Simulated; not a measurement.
Wanted: a high index with no absorption in the visible (onset over 3.2 eV), as computed with an electronic-structure code, PBE, independent particles, with spin-orbit coupling.

Problem. Which candidate fits best?
A. KI (Fm-3m)
B. SrLi2SnS4 (I-42m)
C. CdTe (F-43m)
D. BaTiO3 (P4/mmm)
E. CsPbCl3 (Pm-3m)

Solution. A. KI: onset 3.67 eV, n(1550 nm) = 1.81, ε∞ 3.26; BaTiO3: onset 1.92 eV, n(1550 nm) = 2.65, ε∞ 6.84/6.82; CsPbCl3: onset 0.92 eV, n(1550 nm) = 2.30, ε∞ 4.88; SrLi2SnS4: onset 3.04 eV, n(1550 nm) = 2.43, ε∞ 5.78/5.54; CdTe: onset 0.74 eV, n(1550 nm) = 3.17, ε∞ 9.30. Onset means α over 10⁴ cm⁻¹ along the first axis, or the direct gap if that lies higher, at a semilocal gap, which is as a rule too small; an indirect gap lets a real crystal absorb weakly lower down.

Measured cost of this study's runs, whether or not they are used above (cutoff 420 eV), on shared hosts:

| run | level | formula | atoms | k-mesh | dense mesh | hardware | wall time |
| --- | --- | --- | --- | --- | --- | --- | --- |
| SCF and bands | PBE | BaTiO3 | 5 | 6×6×6 | – | 4 threads of Intel Xeon Platinum 8488C (Sapphire Rapids) | 7.5 s |
| SCF and optical response | PBE, spin-orbit | BaTiO3 | 5 | 6×6×6 | 6×6×6 | 4 threads of Intel Xeon Platinum 8488C (Sapphire Rapids) | 2.6 min |
| SCF and bands | PBE | CsPbCl3 | 5 | 4×4×4 | – | 4 threads of Arm Neoverse V1 | 3.2 s |
| SCF and optical response | PBE, spin-orbit | CsPbCl3 | 5 | 4×4×4 | 4×4×4 | 4 threads of Arm Neoverse V1 | 3.5 min |
| SCF and bands | PBE | KI | 2 | 6×6×6 | – | 4 threads of Intel Xeon Platinum 8488C (Sapphire Rapids) | 4.4 s |
| SCF and optical response | PBE, spin-orbit | KI | 2 | 6×6×6 | 6×6×6 | 4 threads of Intel Xeon Platinum 8488C (Sapphire Rapids) | 30 s |
| SCF and bands | PBE | SrLi2SnS4 | 8 | 5×5×5 | – | 4 threads of Intel Xeon 6975P-C (Granite Rapids) | 5.5 s |
| SCF and optical response | PBE, spin-orbit | SrLi2SnS4 | 8 | 5×5×5 | 6×6×6 | 4 threads of Intel Xeon 6975P-C (Granite Rapids) | 3.8 min |
| SCF and bands | PBE | CdTe | 2 | 6×6×6 | – | 4 threads of AMD EPYC 7R43 (Zen 3) | 2.7 s |
| SCF and optical response | PBE, spin-orbit | CdTe | 2 | 6×6×6 | 8×8×8 | 4 threads of AMD EPYC 7R43 (Zen 3) | 79 s |
